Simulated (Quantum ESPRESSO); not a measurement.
# LaCrGe3: which magnetic order is lowest

Aim: find out which collinear order of LaCrGe3 costs least.

Calculated with Quantum ESPRESSO 7.5; PBE; plane waves with GBRV 1.5 PBE potentials, no spin-orbit coupling.

**What experiment says.**

“Magnetic and structural properties of the intermetallic Ce(1-x)LaxCrGe3 series of compounds” (2021, arxiv:2109.07366) reports for LaCrGe3, hexagonal perovskite, by neutron powder diffraction (arc-melted, annealed polycrystal, 5 K): moment (ordered Cr moment along c) 1.4 ± 0.05 μB.

**1. The starting structure**

The structure is hexagonal, space group P6_3/mmc (No. 194). The conventional cell has a = 6.200 Å, b = 6.200 Å, c = 5.766 Å, α = 90.00°, β = 90.00°, γ = 120.00°. Nearest to La lie 12 Ge at 3.11 to 3.25 Å. Cr has 6 Ge at 2.53 Å nearest. Nearest to Ge lie 2 Cr at 2.53 Å and 2 Ge at 2.60 Å and 4 La at 3.11 to 3.25 Å. Farther neighbours are not listed.

The cell comes from the Crystallography Open Database.

**2. Start 1: ferro ++**

The signs are those of the starting moments on the seeded atoms, the atoms that are given a moment.

The input, pw.in:

```
&CONTROL
  calculation = 'scf'
  prefix = 'pwscf'
  outdir = './tmp'
  pseudo_dir = './pseudo'
  disk_io = 'nowf'
/
&SYSTEM
  ibrav = 0
  celldm(1) = 8
  nat = 10
  ntyp = 3
  ecutwfc = 40
  ecutrho = 280
  nbnd = 86
  occupations = 'smearing'
  smearing = 'fd'
  degauss = 0.00367493
  nspin = 2
  starting_magnetization(1) = 0
  starting_magnetization(2) = 0.1786
  starting_magnetization(3) = 0
/
&ELECTRONS
  conv_thr = 2d-08
  electron_maxstep = 150
  mixing_beta = 0.3
/
ATOMIC_SPECIES
La    138.9055 la_pbe_v1.uspp.F.UPF
Cr     51.9961 cr_pbe_v1.5.uspp.F.UPF
Ge     72.6300 ge_pbe_v1.4.uspp.F.UPF
CELL_PARAMETERS alat
   1.4646322328912    0.0000000000000    0.0000000000000
  -0.7323161164456    1.2684087208794    0.0000000000000
   0.0000000000000    0.0000000000000    1.3620201043240
ATOMIC_POSITIONS crystal
La      0.3333333333    0.6666666667    0.7500000000
La      0.6666666667    0.3333333333    0.2500000000
Cr      0.0000000000    0.0000000000    0.0000000000
Cr      0.0000000000    0.0000000000    0.5000000000
Ge      0.1933500000    0.3867000000    0.2500000000
Ge      0.8066500000    0.1933500000    0.7500000000
Ge      0.6133000000    0.8066500000    0.2500000000
Ge      0.8066500000    0.6133000000    0.7500000000
Ge      0.1933500000    0.8066500000    0.2500000000
Ge      0.3867000000    0.1933500000    0.7500000000
K_POINTS automatic
6 6 6 0 0 0
```

Run with:

```bash
OMP_NUM_THREADS=1 mpirun -n 4 pw.x -nk 4 -in pw.in > pw.out
```

The log of the run:

```text
Program PWSCF v.7.5 starts

     Message from routine setup:
     using ibrav=0 with symmetry is DISCOURAGED, use correct ibrav instead

     K-points division:     npool     =       4
     Subspace diagonalization in iterative solution of the eigenvalue problem:

     G-vector sticks info
     --------------------
     sticks:   dense  smooth     PW     G-vecs:    dense   smooth      PW
     Sum        2653    1519    433               102491    44245    6863

     Using Slab Decomposition

     bravais-lattice index     =            0
     lattice parameter (alat)  =       8.0000  a.u.
     unit-cell volume          =    1295.5115 (a.u.)^3
     number of atoms/cell      =           10
     number of atomic types    =            3
     number of electrons       =       134.00
     number of Kohn-Sham states=           86
     kinetic-energy cutoff     =      40.0000  Ry
     charge density cutoff     =     280.0000  Ry
     scf convergence threshold =      2.0E-08
     mixing beta               =       0.3000
     number of iterations used =            8  plain     mixing
     Exchange-correlation=  SLA  PW   PBX  PBC
                           (   1   4   3   4   0   0   0)

     celldm(1)=   8.000000  celldm(2)=   0.000000  celldm(3)=   0.000000
     celldm(4)=   0.000000  celldm(5)=   0.000000  celldm(6)=   0.000000

     crystal axes: (cart. coord. in units of alat)
               a(1) = (   1.464632   0.000000   0.000000 )
               a(2) = (  -0.732316   1.268409   0.000000 )
               a(3) = (   0.000000   0.000000   1.362020 )

     reciprocal axes: (cart. coord. in units 2 pi/alat)
               b(1) = (  0.682765  0.394195 -0.000000 )
               b(2) = (  0.000000  0.788389  0.000000 )
               b(3) = (  0.000000 -0.000000  0.734204 )

     PseudoPot. # 1 for La read from file:
     la_pbe_v1.uspp.F.UPF
     Pseudo is Ultrasoft + core correction, Zval = 11.0
     Generated by new atomic code, or converted to UPF format
     Using radial grid of  995 points,  8 beta functions with:
                l(1) =   0
                l(2) =   0
                l(3) =   1
                l(4) =   1
                l(5) =   2
                l(6) =   2
                l(7) =   3
                l(8) =   3
     Q(r) pseudized with  8 coefficients,  rinner =    1.700   1.700   1.700
                                                       1.700   1.700   1.700
                                                       1.700

     PseudoPot. # 2 for Cr read from file:
     cr_pbe_v1.5.uspp.F.UPF
     Pseudo is Ultrasoft + core correction, Zval = 14.0
     Generated by new atomic code, or converted to UPF format
     Using radial grid of  857 points,  6 beta functions with:
                l(1) =   0
                l(2) =   0
                l(3) =   1
                l(4) =   1
                l(5) =   2
                l(6) =   2
     Q(r) pseudized with  8 coefficients,  rinner =    0.950   0.950   0.950
                                                       0.950   0.950

     PseudoPot. # 3 for Ge read from file:
     ge_pbe_v1.4.uspp.F.UPF
     Pseudo is Ultrasoft + core correction, Zval = 14.0
     Generated by new atomic code, or converted to UPF format
     Using radial grid of  873 points,  6 beta functions with:
                l(1) =   0
                l(2) =   0
                l(3) =   1
                l(4) =   1
                l(5) =   2
                l(6) =   2
     Q(r) pseudized with  8 coefficients,  rinner =    1.400   1.400   1.400
                                                       1.400   1.400

     atomic species   valence    mass     pseudopotential
     La               11.00   138.90550     La( 1.00)
     Cr               14.00    51.99610     Cr( 1.00)
     Ge               14.00    72.63000     Ge( 1.00)

     Starting magnetic structure
     atomic species   magnetization
     La              0.000
     Cr              0.179
     Ge              0.000

     24 Sym. Ops., with inversion, found (12 have fractional translation)

   Cartesian axes

     site n.     atom                  positions (alat units)
         1        La     tau(   1) = (  -0.0000000   0.8456058   1.0215151  )
         2        La     tau(   2) = (   0.7323161   0.4228029   0.3405050  )
         3        Cr     tau(   3) = (   0.0000000   0.0000000   0.0000000  )
         4        Cr     tau(   4) = (   0.0000000   0.0000000   0.6810101  )
         5        Ge     tau(   5) = (  -0.0000000   0.4904937   0.3405050  )
         6        Ge     tau(   6) = (   1.0398523   0.2452468   1.0215151  )
         7        Ge     tau(   7) = (   0.3075362   1.0231619   0.3405050  )
         8        Ge     tau(   8) = (   0.7323161   0.7779151   1.0215151  )
         9        Ge     tau(   9) = (  -0.3075362   1.0231619   0.3405050  )
        10        Ge     tau(  10) = (   0.4247800   0.2452468   1.0215151  )

     number of k points=    28  Fermi-Dirac smearing, width (Ry)=  0.0037
                       cart. coord. in units 2pi/alat
        k(    1) = (   0.0000000   0.0000000   0.0000000), wk =   0.0046296
        k(    2) = (   0.0000000   0.0000000   0.1223673), wk =   0.0092593
        k(    3) = (   0.0000000   0.0000000   0.2447345), wk =   0.0092593
        k(    4) = (   0.0000000   0.0000000  -0.3671018), wk =   0.0046296
        k(    5) = (   0.0000000   0.1313982   0.0000000), wk =   0.0277778
        [... 23 further k-points ...]

     Dense  grid:   102491 G-vectors     FFT dimensions: (  64,  64,  60)

     Smooth grid:    44245 G-vectors     FFT dimensions: (  48,  48,  48)

     Check: negative core charge=   -0.000002
     Generating pointlists ...
     new r_m :   0.3034 (alat units)  2.4269 (a.u.) for type    1
     new r_m :   0.2463 (alat units)  1.9704 (a.u.) for type    2
     new r_m :   0.2463 (alat units)  1.9704 (a.u.) for type    3

     Initial potential from superposition of free atoms

     starting charge     131.9306, renormalised to     134.0000

     negative rho (up, down):  7.225E-02 7.165E-02
     Starting wfcs are  114 randomized atomic wfcs

     Self-consistent Calculation

     iteration #  1     ecut=    40.00 Ry     beta= 0.30
     Davidson diagonalization with overlap
     ethr =  1.00E-02,  avg # of iterations =  2.0

     negative rho (up, down):  6.828E-02 6.850E-02

     total energy              =   -1831.43481953 Ry
     estimated scf accuracy    <      17.28114239 Ry

     total magnetization       =     2.16 Bohr mag/cell
     absolute magnetization    =     2.58 Bohr mag/cell

     iteration #  2     ecut=    40.00 Ry     beta= 0.30
     Davidson diagonalization with overlap
     ethr =  1.00E-02,  avg # of iterations =  5.7

     negative rho (up, down):  1.959E-02 1.988E-02

     total energy              =   -1836.24923605 Ry
     estimated scf accuracy    <      52.79602059 Ry

     total magnetization       =     0.09 Bohr mag/cell
     absolute magnetization    =     0.19 Bohr mag/cell

     iteration #  3     ecut=    40.00 Ry     beta= 0.30
     Davidson diagonalization with overlap
     ethr =  1.00E-02,  avg # of iterations =  5.6

     negative rho (up, down):  3.608E-02 3.624E-02

     total energy              =   -1837.83809639 Ry
     estimated scf accuracy    <      12.28196039 Ry

     total magnetization       =     0.92 Bohr mag/cell
     absolute magnetization    =     1.47 Bohr mag/cell

     [... further iterations left out ...]

     iteration # 17     ecut=    40.00 Ry     beta= 0.30
     Davidson diagonalization with overlap
     ethr =  4.86E-09,  avg # of iterations =  4.8

     negative rho (up, down):  4.567E-02 4.241E-02

     total energy              =   -1838.35827581 Ry
     estimated scf accuracy    <       0.00000077 Ry

     total magnetization       =     2.76 Bohr mag/cell
     absolute magnetization    =     4.23 Bohr mag/cell

     iteration # 18     ecut=    40.00 Ry     beta= 0.30
     Davidson diagonalization with overlap
     ethr =  5.77E-10,  avg # of iterations =  4.1

     negative rho (up, down):  4.566E-02 4.241E-02

     total energy              =   -1838.35827610 Ry
     estimated scf accuracy    <       0.00000058 Ry

     total magnetization       =     2.76 Bohr mag/cell
     absolute magnetization    =     4.23 Bohr mag/cell

     iteration # 19     ecut=    40.00 Ry     beta= 0.30
     Davidson diagonalization with overlap
     ethr =  4.29E-10,  avg # of iterations =  3.4

     negative rho (up, down):  4.567E-02 4.242E-02

     total energy              =   -1838.35827617 Ry
     estimated scf accuracy    <       0.00000025 Ry

     total magnetization       =     2.76 Bohr mag/cell
     absolute magnetization    =     4.24 Bohr mag/cell

     iteration # 20     ecut=    40.00 Ry     beta= 0.30
     Davidson diagonalization with overlap
     ethr =  1.87E-10,  avg # of iterations =  3.3

     negative rho (up, down):  4.568E-02 4.243E-02

     Magnetic moment per site  (integrated on atomic sphere of radius R)
     atom   1 (R=0.303)  charge=  8.3387  magn= -0.0631
     atom   2 (R=0.303)  charge=  8.3387  magn= -0.0631
     atom   3 (R=0.246)  charge= 12.2364  magn=  1.5857
     atom   4 (R=0.246)  charge= 12.2364  magn=  1.5857
     atom   5 (R=0.246)  charge= 12.0085  magn= -0.0400
     atom   6 (R=0.246)  charge= 12.0085  magn= -0.0400
     atom   7 (R=0.246)  charge= 12.0085  magn= -0.0400
     atom   8 (R=0.246)  charge= 12.0085  magn= -0.0400
     atom   9 (R=0.246)  charge= 12.0085  magn= -0.0400
     atom  10 (R=0.246)  charge= 12.0085  magn= -0.0400

     End of self-consistent calculation

     [... lines left out ...]
     the Fermi energy is    13.4845 ev

!    total energy              =   -1838.35827627 Ry
     estimated scf accuracy    <          2.9E-09 Ry
     smearing contrib. (-TS)   =      -0.00269127 Ry
     internal energy E=F+TS    =   -1838.35558500 Ry

     The total energy is F=E-TS. E is the sum of the following terms:
     one-electron contribution =    -939.43939782 Ry
     hartree contribution      =     584.34220630 Ry
     xc contribution           =    -493.91394091 Ry
     ewald contribution        =    -989.34445256 Ry

     total magnetization       =     2.76 Bohr mag/cell
     absolute magnetization    =     4.24 Bohr mag/cell

     convergence has been achieved in  20 iterations

=------------------------------------------------------------------------------=
   JOB DONE.
=------------------------------------------------------------------------------=
```

Wall time 3.3 min (4 MPI ranks of Intel Xeon 6975P-C (Granite Rapids), shared host); peak memory 1.8 GiB.

Spin moment in the atom's sphere by atom:

```csv
atom,spin moment in the atom's sphere (μB)
La1,-0.06
La2,-0.06
Cr3,1.59
Cr4,1.59
Ge5,-0.04
Ge6,-0.04
Ge7,-0.04
Ge8,-0.04
Ge9,-0.04
Ge10,-0.04
```

Read from the output:

```
smearing term TS       : 0.03662 eV
magnetization          : 2.761 μB
absolute magnetization : 4.238 μB
final state            : ferromagnetic
```

[end of part 1 of 2]

[Logs and program files are shortened in this print: banners, set-up blocks, solver, clock and traceback lines can be left out without a mark of their own.]

[Logs are printed without paths, hosts, clocks, repeated set-up lines and the standing remarks that a program may print on its own settings, such as how far it seeks lower states.]

[Hosts, paths, dates, database ids (printed as entryN), source tags and the programs' standing remarks are cut or masked in the printed files.]

[Where a cell is said to come from a database of computed structures, the database is the Materials Project.]
